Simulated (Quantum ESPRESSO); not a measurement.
# Energy-loss spectra of AlN at finite momentum, part 2 of 2

What would EELS show for AlN at finite q?

Quantum ESPRESSO 7.5; DFT, PBE, plane waves with norm-conserving potentials (PseudoDojo), scalar-relativistic, Liouville-Lanczos linear response at finite momentum transfer.

So far. Step 2 (Ground state): There is a gap, 3.51 eV on this mesh (points off the mesh can give less).

## 4. Loss function, TDDFT (continued)

|q| = 0.30 Å⁻¹. The momentum lies along (1.00, 0.00, 0.00); sum at mesh points, not converged in k. The loss function −Im 1/ε(q,E), q = 0.30 Å⁻¹ by energy loss; read off at these points:

energy loss (eV), loss function −Im 1/ε(q,E), q = 0.30 Å⁻¹ and a bar:
```
      0.0       0.00 
      1.0       0.00 
      2.0       0.00 
      3.0       0.00 
      4.0       0.01 
      5.0       0.02 
      6.0       0.05 #
      7.0       0.07 #
      8.0       0.09 #
      9.0       0.11 #
     10.0       0.14 ##
     11.0       0.17 ##
     12.0       0.21 ##
     13.0       0.25 ###
     14.0       0.32 ####
     15.0       0.41 #####
     16.0       0.53 ######
     17.0       0.72 #########
     18.0       0.99 ############
     19.0       1.40 #################
     20.0       1.95 #######################
     21.0       2.44 #############################
     21.5       2.53 ##############################
     22.0       2.46 #############################
     23.0       2.00 ########################
     24.0       1.48 ##################
     25.0       1.09 #############
     26.0       0.84 ##########
     27.0       0.69 ########
     28.0       0.60 #######
     29.0       0.55 #######
     30.0       0.53 ######
     31.0       0.53 ######
     32.0       0.53 ######
     33.0       0.52 ######
     34.0       0.50 ######
     35.0       0.46 #####
     36.0       0.40 #####
     37.0       0.34 ####
     38.0       0.28 ###
     39.0       0.24 ###
     40.0       0.21 ##
```

The loss function −Im 1/ε(q,E), q = 0.30 Å⁻¹ has its highest peak at 21.5 eV.

## 5. Loss function, RPA

The inverse dielectric function at finite momentum is what electrons and inelastic X-rays measure.

eels.in reads:

```
&lr_input
  prefix = 'x'
  outdir = './tmp'
  restart = .false.
/
&lr_control
  calculator = 'lanczos'
  itermax = 300
  q1 = 0.14747
  q2 = 0.0
  q3 = 0.0
  approximation = 'RPA_with_CLFE'
  pseudo_hermitian = .true.
/
```

spectrum.in reads:

```
&lr_input
  prefix = 'x'
  outdir = './tmp'
  eels = .true.
  itermax0 = 300
  itermax = 20000
  extrapolation = 'osc'
  epsil = 0.02205
  units = 1
  start = 0.0
  end = 40
  increment = 0.08
/
```

Command:

```bash
$ mpirun -n 4 turbo_eels.x -nk 4 -in eels.in
$ turbo_spectrum.x -in spectrum.in
```

Output:

```text
[banner, memory and clock lines left out]

     IMPORTANT: XC functional enforced from input :
     Exchange-correlation= PBE
                           (   1   4   3   4   0   0   0)
     Any further DFT definition will be discarded

     G-vector sticks info

     I. Timrov, N. Vast, R. Gebauer, and S. Baroni,
     Electron energy loss and inelastic x-ray scattering cross sections
     from time-dependent density-functional perturbation theory
     Phys. Rev. B 88, 064301 (2013); ibid. 91, 139901 (2015).

     I. Timrov, N. Vast, R. Gebauer, and S. Baroni,
[...]
Lanczos iteration:    299
     alpha(00000299)=  0.000000
     beta (00000299)= 44.934985
     gamma(00000299)= 44.934985
     z1=       1  0.000000000000000E+00  0.000000000000000E+00

     Lanczos iteration:    300
     alpha(00000300)=  0.000000
     beta (00000300)= 45.196613
     gamma(00000300)= 45.196613
     z1=       1 -0.308370352148791E-02 -0.431099832548976E-14
     End of Lanczos iterations

     Finished linear response calculation...

                                        0.00s GPU  (     150 calls)
                                        0.00s GPU  (    8550 calls)

     US routines

     EELS routines
                                        0.00s GPU  (     150 calls)
```

The job ended after 1.8 min (4 MPI ranks of Arm Neoverse V2, shared host; peak memory 0.13 GiB; 7.1 min of CPU time).

Read-outs, printed or worked out from the files:

| Item | Value |
| --- | --- |
| f-sum rule violated by | 34.19 % |

|q| = 0.30 Å⁻¹. The momentum lies along (1.00, 0.00, 0.00); sum at mesh points, not converged in k. The loss function −Im 1/ε(q,E), q = 0.30 Å⁻¹ by energy loss; read off at these points:

energy loss (eV), loss function −Im 1/ε(q,E), q = 0.30 Å⁻¹ and a bar:
```
      0.0       0.00 
      1.0       0.00 
      2.0       0.00 
      3.0       0.00 
      4.0       0.01 
      5.0       0.02 
      6.0       0.05 #
      7.0       0.07 #
      8.0       0.09 #
      9.0       0.11 #
     10.0       0.14 ##
     11.0       0.17 ##
     12.0       0.21 ###
     13.0       0.26 ###
     14.0       0.32 ####
     15.0       0.41 #####
     16.0       0.53 #######
     17.0       0.72 #########
     18.0       0.98 ############
     19.0       1.37 #################
     20.0       1.87 #######################
     21.0       2.32 #############################
     21.5       2.40 ##############################
     22.0       2.35 #############################
     23.0       1.93 ########################
     24.0       1.43 ##################
     25.0       1.05 #############
     26.0       0.80 ##########
     27.0       0.64 ########
     28.0       0.55 #######
     29.0       0.50 ######
     30.0       0.47 ######
     31.0       0.47 ######
     32.0       0.47 ######
     33.0       0.48 ######
     34.0       0.48 ######
     35.0       0.47 ######
     36.0       0.43 #####
     37.0       0.38 #####
     38.0       0.32 ####
     39.0       0.28 ###
     40.0       0.24 ###
```

The centre of weight of the strongest loss peak stays at 21.6 eV, at about the same cost.

## 6. Summary of results

```json
{
  "centre of weight of the strongest loss peak in the window (loss function, TDDFT, q = 0.30 per Å)": "21.6 eV",
  "centre of weight of the strongest loss peak in the window (loss function, RPA, q = 0.30 per Å)": "21.6 eV"
}
```

The centre of weight of the loss peak changes by under 1 % in “loss function, RPA”. At q = 0.30 Å⁻¹ the loss function has distinct maxima near 21.5 eV. Heights and fine structure depend on the k-mesh and the broadening typed, and on the length of the Lanczos chain. The window ends at 40 eV, and stronger loss can lie above it. Excitons are missing, and the PBE gap shifts the onset of loss.

[Machine, clock, banner and «Message from routine» lines are left out of the logs.]

[Logs are printed without paths, hosts, clocks, repeated set-up lines and the standing remarks that a program may print on its own settings, such as how far it seeks lower states.]

[Hosts, paths, dates, database ids (printed as entryN), source tags and the programs' standing remarks are cut or masked in the printed files.]
